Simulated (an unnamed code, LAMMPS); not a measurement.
## Ionic liquid MMIM+ FSI- with water at 350 K (131 atoms): cost and accuracy of settings

Aim: see how far forces, energy, pressure and gap of ionic liquid MMIM+ FSI- with water at 350 K (131 atoms) move when the settings change, and what each change costs. A setting counts as converged where the r.m.s. difference of forces stays under 1 % of the r.m.s. force.

Program: the unnamed code. Level of theory: Kohn-Sham DFT, PBE+D4, PAW (set soft_2), plane waves. Results are calculated unless marked as measured.

Most raw output is cut from this account.

## 1. Set-up

The cell holds 131 atoms: 25 C, 15 N, 49 H, 10 S, 22 O and 10 F. Its edges and angles: a = 11.686 Å, b = 11.686 Å, c = 11.686 Å, α = 90.0°, β = 90.0°, γ = 90.0°. 5 MMIM+, 5 FSI-, 2 H2O placed at random, at 1.48 g/cm³; overlaps pushed apart, then 10 ps at 700 K with MMFF94 bonds, angles, torsions, charges and radii (Halgren, J. Comput. Chem. 17, 490 (1996)) in harmonic and 12-6 forms; SPC/E water (Berendsen, Grigera and Straatsma, J. Phys. Chem. 91, 6269 (1987)); charges of ions scaled by 0.8. Snapshot after 30 ps at 350 K and fixed volume.

What the set-up can't give: The network of contacts between molecules at the start is that of the classical potential that made the cell, and needn't be the one that DFT or experiment would give. The density was typed from a rule of thumb and may lie off the real one at this temperature. The Brillouin zone is sampled at Γ only, in a cell whose shortest periodic width is 12 Å.

## 2. Making the structure

A classical potential supplies the starting structure, since it reaches far longer times than DFT.

This step: classical MD, MMFF94 bonds, angles, torsions, charges and radii (Halgren, J. Comput. Chem. 17, 490 (1996)) in harmonic and 12-6 forms; SPC/E water (Berendsen, Grigera and Straatsma, J. Phys. Chem. 91, 6269 (1987)); charges of ions scaled by 0.8 (LAMMPS 22 Jul 2025 - Update 4).

File in.lmp:

```
# ionic liquid MMIM+ FSI- with water
units real
atom_style full
boundary p p p
bond_style harmonic
angle_style harmonic
dihedral_style opls
improper_style harmonic
special_bonds lj 0 0 0.5 coul 0 0 0.75
read_data data.lmp
neigh_modify delay 0 every 1 check yes one 4000
comm_modify cutoff 12.0
timestep 0.5
thermo_style custom step time temp pe press density
thermo_modify norm yes
# push overlapping molecules apart
pair_style soft 2.6
pair_coeff * * 0.0
variable a equal ramp(1,60)
fix ad all adapt 1 pair soft a * * v_a
velocity all create 700 877430 mom yes dist gaussian
fix lim all nve/limit 0.03
fix lan all langevin 700 700 50 877431 zero yes
thermo 1000
run 3000 post no
unfix ad
pair_style lj/cut/coul/long 9.0
pair_modify mix arithmetic tail yes
pair_coeff 1 1 0.0678 3.3680   # C
pair_coeff 2 2 0.0721 3.1460   # N
pair_coeff 3 3 0.0678 3.5860   # C
pair_coeff 4 4 0.0678 3.3270   # C
pair_coeff 5 5 0.0216 2.5400   # H
pair_coeff 6 6 0.0721 3.5530   # N
# [... 24 lines left out ...]
compute msd all msd com yes
thermo 7500
fix md all nvt temp 350 350 100
run 30000 post no
print "== T350: mean square displacement over the hold $(c_msd[4]:%.2f) A^2"
unfix md
uncompute msd
write_dump all custom T350.dump id type xs ys zs modify sort id
```

Command:

```console
> lmp -in in.lmp -log none -nocite
```

The input also reads data.lmp (atoms, bonds and types; not printed here).

## 3. Plane-wave single point

The first run fixes the reference, at a cutoff of 420 eV.

File input.yaml:

```yaml
crystal:
  lattice:
    - [11.68592, 0.0, 0.0]
    - [0.0, 11.68592, 0.0]
    - [0.0, 0.0, 11.68592]
  atoms:
    - { symbol: C, position: [0.6391, 0.83964, 0.9256] }
    - { symbol: "N", position: [0.62515, 0.84628, 0.04818] }
    - { symbol: C, position: [0.7067, 0.82028, 0.12818] }
    - { symbol: C, position: [0.6564, 0.84849, 0.23263] }
    - { symbol: "N", position: [0.54741, 0.89126, 0.20718] }
    - { symbol: C, position: [0.4587, 0.90903, 0.28766] }
    - { symbol: C, position: [0.52917, 0.88686, 0.09742] }
    - { symbol: H, position: [0.6193, 0.9164, 0.88281] }
    - { symbol: H, position: [0.58808, 0.7688, 0.89967] }
    - { symbol: H, position: [0.72781, 0.80978, 0.91237] }
    - { symbol: H, position: [0.78739, 0.78468, 0.10077] }
    - { symbol: H, position: [0.67994, 0.82408, 0.31856] }
    - { symbol: H, position: [0.40781, 0.8351, 0.30807] }
    - { symbol: H, position: [0.39235, 0.96024, 0.2425] }
    - { symbol: H, position: [0.4936, 0.9506, 0.36706] }
    - { symbol: H, position: [0.44507, 0.89489, 0.06247] }
    - { symbol: C, position: [0.99086, 0.1992, 0.85777] }
    - { symbol: "N", position: [0.00214, 0.07867, 0.88583] }
    - { symbol: C, position: [0.95317, 0.98523, 0.8326] }
    - { symbol: C, position: [0.97182, 0.89394, 0.90097] }
    - { symbol: "N", position: [0.03472, 0.93544, 0.99779] }
    - { symbol: C, position: [0.09888, 0.88014, 0.08291] }
    - { symbol: C, position: [0.04003, 0.04823, 0.98624] }
    - { symbol: H, position: [0.07767, 0.2357, 0.82585] }
    - { symbol: H, position: [0.97263, 0.24831, 0.93654] }
    - { symbol: H, position: [0.92727, 0.22003, 0.78716] }
    - { symbol: H, position: [0.9058, 0.99572, 0.75714] }
    - { symbol: H, position: [0.94156, 0.80928, 0.89822] }
    - { symbol: H, position: [0.13437, 0.79615, 0.04465] }
    - { symbol: H, position: [0.04531, 0.86248, 0.15466] }
    - { symbol: H, position: [0.16404, 0.94065, 0.11288] }
    - { symbol: H, position: [0.07502, 0.10447, 0.05403] }
    [... 93 atom lines left out ...]
    - { symbol: O, position: [0.15323, 0.2336, 0.20552] }
    - { symbol: H, position: [0.22904, 0.19605, 0.19264] }
    - { symbol: H, position: [0.15297, 0.31076, 0.16853] }
    - { symbol: O, position: [0.6535, 0.51652, 0.33888] }
    - { symbol: H, position: [0.59062, 0.4624, 0.31793] }
    - { symbol: H, position: [0.70341, 0.53002, 0.27068] }
kpoints:
  mp_grid: { grid: [1, 1, 1] }
hamiltonian:
  xc: pbe
  dispersion: d4
scf:
  occupations: { method: fixed }
output:
  forces: true
  stress: true
  populations: true
  dos:
    method: { smearing: { sigma: 0.08 } }
    de: 0.1
    projected: { site_lists: { C: [C], F: [F], H: [H], "N": ["N"], O: [O] } }
  eigenvalues: true
  write_density: true
  write_potential: true
  volumetric_format: npy
```

Command:

```console
> dft run input.yaml --threads 8 --pin off --max-ram 15872MiB --backend cpu --events-out ev --progress --plain --runs-dir out
```

The job ended after 18 s (8 threads of Intel Xeon Platinum 8259CL at 2.50GHz (Skylake/Cascade Lake), shared host; peak memory 2.1 GiB).

The program notes that the exchange-correlation potential is rough where the density is thin.

Read from the output:

| Quantity | Value |
| --- | --- |
| free energy | -42384.7782 eV |
| free energy per atom | -323.5479 eV/atom |
| SCF cycles | 11 |
| pressure | 1.615 GPa |
| r.m.s. force component | 1.095 eV/Å |
| longest force | 5.754 eV/Å |
| Fermi energy | 0.6818 eV |
| gap (highest filled to lowest empty level) | 3.106 eV |
| spilling of the projection | 0.01799 |

The r.m.s. force component of 1.1 eV/Å and the pressure of 1.6 GPa set the scale for the differences below.

## 4. Dispersion D3(BJ)+ATM

One dispersion term is swapped for another; the reference holds D4. Such a term doesn't depend on the density, so the levels stay.

This step: Kohn-Sham DFT, PBE+D3(BJ) with three-body term, PAW (set soft_2), plane waves (unnamed code).

input.yaml, the sections that differ from step 3:

```yaml
hamiltonian:
  xc: pbe
  dispersion: d3bjatm
output:
  forces: true
  stress: true
  populations: true
  dos:
    method: { smearing: { sigma: 0.15 } }
    de: 0.1
    projected: { site_lists: { C: [C], F: [F], H: [H], "N": ["N"], O: [O] } }
  eigenvalues: true
# crystal, kpoints, scf: as in step 3
```

It took 12 s on 8 threads; peak memory 2.1 GiB; 88 s of CPU time.

Forces differ from the reference by 22 meV/Å r.m.s., 2.0 % of their size; the pressure by +0.16 GPa.

## 5. JTH PAW set (1500 eV)

The potentials are swapped, which tests an error that a higher cutoff doesn't remove. Both sets freeze the same number of core electrons. Besides, the cutoff goes from 420 to 1500 eV.

This step: Kohn-Sham DFT, PBE+D4, PAW (jth set), plane waves (unnamed code).

Changes to input.yaml since step 4:

```diff
@@ -11,3 +11,4 @@
   xc: pbe
-  dispersion: d3bjatm
+  dispersion: d4
+  pseudopotentials: { kind: paw, source: jth }
 scf:
@@ -19,3 +20,3 @@
   dos:
-    method: { smearing: { sigma: 0.15 } }
+    method: { smearing: { sigma: 0.08 } }
     de: 0.1
```

Run time: 1.9 min. Hardware: 8 threads; peak memory 12 GiB.

The program notes that it cut back its work space to fit the memory limit. Further notices: radial quadrature taken.

Keys that differ from the reference: hamiltonian.pseudopotentials.kind = "paw" and hamiltonian.pseudopotentials.source = "jth".

Forces differ from the reference by 49 meV/Å r.m.s., 4.4 % of their size; the pressure by -0.12 GPa. It took 1.9 min and 13 cycles; the reference's time can't be set against it, since the two runs asked for unlike analyses.

## 6. Support functions high

The cell is solved in localised support functions. Besides, the program derives a nominal cutoff of 795 eV for this run, against the reference's 420.

This step: Kohn-Sham DFT, PBE+D4, PAW (set soft_2), localised support functions (high) (unnamed code).

Changes to input.yaml since step 5:

```diff
@@ -12,5 +12,6 @@
   dispersion: d4
-  pseudopotentials: { kind: paw, source: jth }
 scf:
   occupations: { method: fixed }
+  eigensolver: { kind: { support_functions: { accuracy: high } } }
+  max_iter: 150
 output:
```

It took 7.3 min on 8 threads; peak memory 14 GiB; 56 min of CPU time.

The program notes that the band table was not solved further than the SCF left it, no search for missed states was made and it switched symmetry off.

Keys that differ from the reference: support_functions.accuracy = "high" and scf.max_iter = 150.

Forces differ from the reference by 4.8 meV/Å r.m.s., 0.44 % of their size, within a tolerance of 1 %; the energy by -4.7 meV/atom and the pressure by -0.025 GPa. It took 7.3 min and 21 cycles; the reference's time can't be set against it, since the two runs asked for unlike analyses.

## 7. Charge -1 (smearing 0.025 eV, spin polarised)

One electron is added with the atoms held, which probes the frontier levels; spin is allowed. Besides, the occupations change to fermi-dirac smearing of 0.025 eV.

This step: Kohn-Sham DFT, PBE+D4, PAW (set soft_2), plane waves (unnamed code).

input.yaml, the sections that differ from step 6:

```yaml
total_charge: -1
scf:
  occupations: { method: fermi_dirac, width: 0.025 }
  lower_state_search: "off"
output:
  forces: true
  stress: true
  populations: intrinsic
  dos:
    method: { smearing: { sigma: 0.08 } }
    de: 0.1
    projected: { site_lists: { C: [C], F: [F], H: [H], "N": ["N"], O: [O] } }
  eigenvalues: true
  write_density: true
  write_potential: true
  volumetric_format: npy
magnetization:
  spin_polarized: true
# crystal, kpoints, hamiltonian: as in step 6
```

The job ended after 42 s (8 threads; peak memory 3.5 GiB).

The program notes that spin was on with no starting moments.

Keys that differ from the reference: magnetization.spin_polarized = true, scf.lower_state_search = "off", scf.occupations.method = "fermi_dirac", scf.occupations.width = 0.025 and total_charge = -1.

Forces differ from the reference by 171 meV/Å r.m.s., 16 % of their size. It took 2.3 times the reference's time (shared host, so rough). The charged cell sits on a uniform background, and 3 levels, counted over both spins, are partly filled, with a moment of 0.99 μB; smearing, self-interaction or a start without moments can each leave the charge so.

Read from the output:

| Quantity | Value |
| --- | --- |
| free energy | -42380.7869 eV |
| free energy per atom | -323.5175 eV/atom |
| SCF cycles | 28 |
| pressure | 1.843 GPa |
| r.m.s. force component | 1.096 eV/Å |
| longest force | 5.942 eV/Å |
| Fermi energy | 4.271 eV |
| levels partly filled by over 2 per cent | 3 |
| total moment | 0.9889 μB |
| absolute moment | 1.101 μB |

Length of the force by element and coordination:

```tsv
element	coordination	atoms	mean length of the force (eV/Å)	spread	least	most
C	all	25	1.79	0.849	0.519	4.21
C	3	15	1.50	0.678	0.519	3.32
C	4	10	2.22	0.900	0.946	4.21
F	all	10	1.48	0.704	0.819	3.32
H	all	49	1.08	0.586	0.278	3.15
N	all	15	1.85	0.983	0.641	4.39
N	2	5	1.73	1.41	0.641	4.39
N	3	10	1.91	0.667	1.15	2.95
O	all	22	1.31	0.787	0.245	3.88
O	1	20	1.40	0.765	0.313	3.88
O	2	2	0.382	0.137	0.245	0.519
S	all	10	3.80	1.07	1.84	5.94
```

Intrinsic-atomic-orbital charges by element and coordination:

```tsv
element	coordination	atoms	mean charge (e)	spread	least	most
C	all	25	-0.235	0.168	-0.456	-0.0059
C	3	15	-0.102	0.0522	-0.183	-0.0059
C	4	10	-0.434	0.0151	-0.456	-0.407
F	all	10	-0.495	0.0082	-0.506	-0.479
H	all	49	0.226	0.0456	0.179	0.381
N	all	15	-0.350	0.482	-1.05	0.021
N	2	5	-1.03	0.0159	-1.05	-1.01
N	3	10	-0.0099	0.019	-0.0435	0.021
O	all	22	-0.879	0.0228	-0.922	-0.830
O	1	20	-0.882	0.0198	-0.922	-0.855
O	2	2	-0.839	0.0089	-0.848	-0.830
S	all	10	2.33	0.0339	2.27	2.39
```

Density of states as counts of states in windows of 1 eV (from the Fermi level), total and the larger projections:

```tsv
from (eV)	to (eV)	total up	total down	O p	C p	H s	N p	F p
-14	-13	9.3	9.5	0.6	4.3	2.1	1.4	3.8
-13	-12	9.2	9.0	0.9	3.7	2.2	2.1	4.2
-12	-11	8.5	8.4	4.9	1.3	0.9	1.4	2.4
-11	-10	25.4	25.4	10.5	10.3	4.2	7.7	8.5
-10	-9	25.7	25.9	4.9	18.9	8.3	7.5	7.9
-9	-8	24.2	24.1	10.8	9.5	4.9	3.6	15.8
-8	-7	20.3	20.4	15.8	9.0	4.3	4.2	4.4
-7	-6	15.2	15.2	20.1	0.4	0.2	4.6	2.9
-6	-5	20.1	20.0	24.9	3.0	1.6	7.2	1.9
-5	-4	11.4	11.5	9.8	8.5	0.2	3.7	0.3
-4	-3	1.0	1.0	1.7	0.3	0.0	0.0	0.0
-3	-1	0.0	0.0	0.0	0.0	0.0	0.0	0.0
-1	0	0.6	0.0	0.0	0.3	0.0	0.2	0.0
0	1	13.4	13.6	2.1	10.2	1.6	4.3	0.9
1	2	11.2	11.7	2.8	3.0	2.2	1.5	1.0
2	3	15.9	15.8	2.4	3.4	5.5	1.5	0.7
3	4	18.2	18.1	1.8	4.9	6.3	1.4	0.5
4	5	24.2	24.1	2.8	5.4	7.4	2.1	0.6
```

The curve was stored every 0.10 eV, coarse against its broadening of 0.08 eV, so these counts are rough.

Between -26 and -14 eV lie 114 more states.

The stored curve holds about 455 of the 487 electrons; the rest, give or take the few that broadening carries across the Fermi level, lie in deeper levels below its range.

Not all projections were asked for or kept, so they needn't add up to the total.

The levels nearest the highest filled one (over half full), pooled over k-points and spins:

```tsv
level less the highest filled one (eV)	occupation
-4.54	1
-4.14	1
-4.13	1
-3.76	1
-3.76	1
0	0.591
0.0234	0.362
0.0915	0.036
0.136	0.006
0.142	0.005
0.196	0.001
0.218	0
```

Spin density in the bc plane at fractional x = 0.181, with atoms of H and C and N and O and F and S within 0.2 Å of it.

Values in units of 1e-2 e/Å³, 13 rows by 16 columns, each cell a mean:
```
 0.3  0.4  0.2  0.1  0.0  0.0  0.0  0.0  0.0  0.0  0.0  0.0  0.1  0.0  0.0  0.0
 0.1  0.1  0.1  0.1  0.1  0.0  0.0  0.0  0.0  0.0  0.0  0.0  0.0  0.0  0.0  0.0
 0.0  0.0  0.0  0.1  0.1  0.1  0.0  0.0  0.0  0.0  0.0  0.1  0.0  0.0  0.0  0.0
 0.0  0.0  0.0  0.0  0.1  0.1  0.2  0.1 -0.2  0.4  0.1 -0.1  0.0  0.0  0.0  0.0
 0.0  0.0  0.1  0.0  0.0  0.1  0.3  0.2 -0.1  3.2  1.0 -0.1  0.0  0.0  0.0  0.0
 0.0  0.0  0.0  0.0  0.0  0.0  0.0 -0.1  0.0  1.0  0.8  0.1  0.0  0.0  0.0  0.0
 0.0  0.0  0.0  0.0  0.0  0.0  0.0  2.3  1.6  3.8  3.8  0.6  0.1  0.0  0.0  0.0
 0.0  0.0  0.0  0.0  0.0  0.0  0.1  0.9  0.5  0.4  0.8  0.3  0.1  0.0  0.0  0.0
 0.0  0.0  0.0  0.0  0.0  0.0  0.0  0.0  0.0  0.1  0.1  0.1  0.0  0.0  0.0  0.0
 0.0  0.0  0.0  0.0  0.0  0.0  0.0  0.0  0.0  0.0  0.0  0.0  0.0  0.0  0.0  0.0
 0.0  0.0  0.0  0.0  0.0  0.0  0.0  0.0  0.0  0.0  0.0  0.0  0.0  0.0  0.0  0.0
 0.2  0.1  0.0  0.0  0.0  0.0  0.0  0.1  0.0  0.0  0.0  0.0  0.1  0.0  0.0  0.2
 0.4  0.4  0.1  0.0  0.0  0.0  0.0  0.0  0.0  0.0  0.0  0.1  0.2  0.0  0.0  0.1
```
Columns run along b (11.7 Å), rows up along c (11.7 Å). Atoms in or near the plane, at fractional coordinates: H at (0.94, 0.11), C at (0.43, 0.58), N at (0.61, 0.63), H at (0.34, 0.55), O at (0.46, 0.14), F at (0.56, 0.96), S at (0.98, 0.41), O at (0.91, 0.31), F at (0.89, 0.51).

Electrostatic potential energy in the bc plane at fractional x = 0.181, with atoms of H and C and N and O and F and S within 0.2 Å of it. With pseudopotentials it is smooth inside the atoms' cores, unlike the true potential.

Ten even steps from '0' (-41 eV) to '9' (7 eV), each cell a mean:
```
999999999961036650017999999999999
999999999996689873027999999999999
999999999999999999899999999999999
999999999999999999999989999999999
999999999999999999999856899999999
999999999999999999999865789999999
999999999999999877888730267899999
998548999999998623633441343799999
996115999999876533300167888999999
998658999987600167611489999999999
999999999961310167755789999952489
889999999986776436766899999810047
368999999999998646888999999952232
026899999999999889999999999998400
027999999999999999999999999998510
478999999999999999999999999983113
899999999999999999999999999971017
999999978999999999999999999996469
999999511589999999999999999999999
999999622557984259999999999999999
999999988878960017999999999999758
999999999999983147999999999998647
999999999999863126899999998899999
999999999984342124479999999999999
```
Columns run along b (11.7 Å; values clipped at the 3rd and 97th percentile), rows up along c (11.7 Å). Atoms in or near the plane, at fractional coordinates: H at (0.94, 0.11), C at (0.43, 0.58), N at (0.61, 0.63), H at (0.34, 0.55), O at (0.46, 0.14), F at (0.56, 0.96), S at (0.98, 0.41), O at (0.91, 0.31), F at (0.89, 0.51).

## 8. Cutoff 250 eV

The basis is cut, and this run measures the price in accuracy. It goes from 420 to 250 eV.

input.yaml, the sections that differ from step 7:

```yaml
scf:
  occupations: { method: fixed }
output:
  forces: true
  stress: true
  populations: true
  dos:
    method: { smearing: { sigma: 0.08 } }
    de: 0.1
    projected: { site_lists: { C: [C], F: [F], H: [H], "N": ["N"], O: [O] } }
  eigenvalues: true
basis:
  ecutwfc: "250 eV"
# crystal, kpoints, hamiltonian: as in step 7
# total_charge: removed
# magnetization: removed
```

It took 8.1 s on 8 threads; peak memory 1.2 GiB.

The program notes that the cutoff lies under the one recommended for these potentials.

Forces differ from the reference by 318 meV/Å r.m.s., 29 % of their size, far over a tolerance of 1 %; the energy by +837 meV/atom, the pressure by +2.7 GPa and the gap by +0.066 eV. The setting is coarser than the default on purpose.

## 9. Functional revPBE+D4

This functional strengthens the gradient correction of exchange, which tends to weaken binding against PBE. Besides, the parameters of the dispersion term change with the functional.

This step: Kohn-Sham DFT, revPBE+D4, PAW (set soft_2), plane waves (unnamed code).

input.yaml, the sections that differ from step 8:

```yaml
hamiltonian:
  xc: revpbe
  dispersion: d4
output:
  forces: true
  stress: true
  populations: true
  dos:
    method: { smearing: { sigma: 0.15 } }
    de: 0.1
    projected: { site_lists: { C: [C], F: [F], H: [H], "N": ["N"], O: [O] } }
  eigenvalues: true
# crystal, kpoints, scf: as in step 8
# basis: removed
```

It took 13 s on 8 threads; peak memory 2.1 GiB.

Forces differ from the reference by 71 meV/Å r.m.s., 6.5 % of their size; the pressure by +0.41 GPa.

[end of part 1 of 2]

[Logs are printed without paths, hosts, clocks, repeated set-up lines and the standing remarks that a program may print on its own settings, such as how far it seeks lower states.]

[Hosts, paths, dates, database ids (printed as entryN), source tags and the programs' standing remarks are cut or masked in the printed files.]

[The MMFF94 radii named for the starting cell were scaled by 0.96; in molecules described by MMFF94, hydrogen bound to N, O or S took a small fixed 12-6 site in their place.]
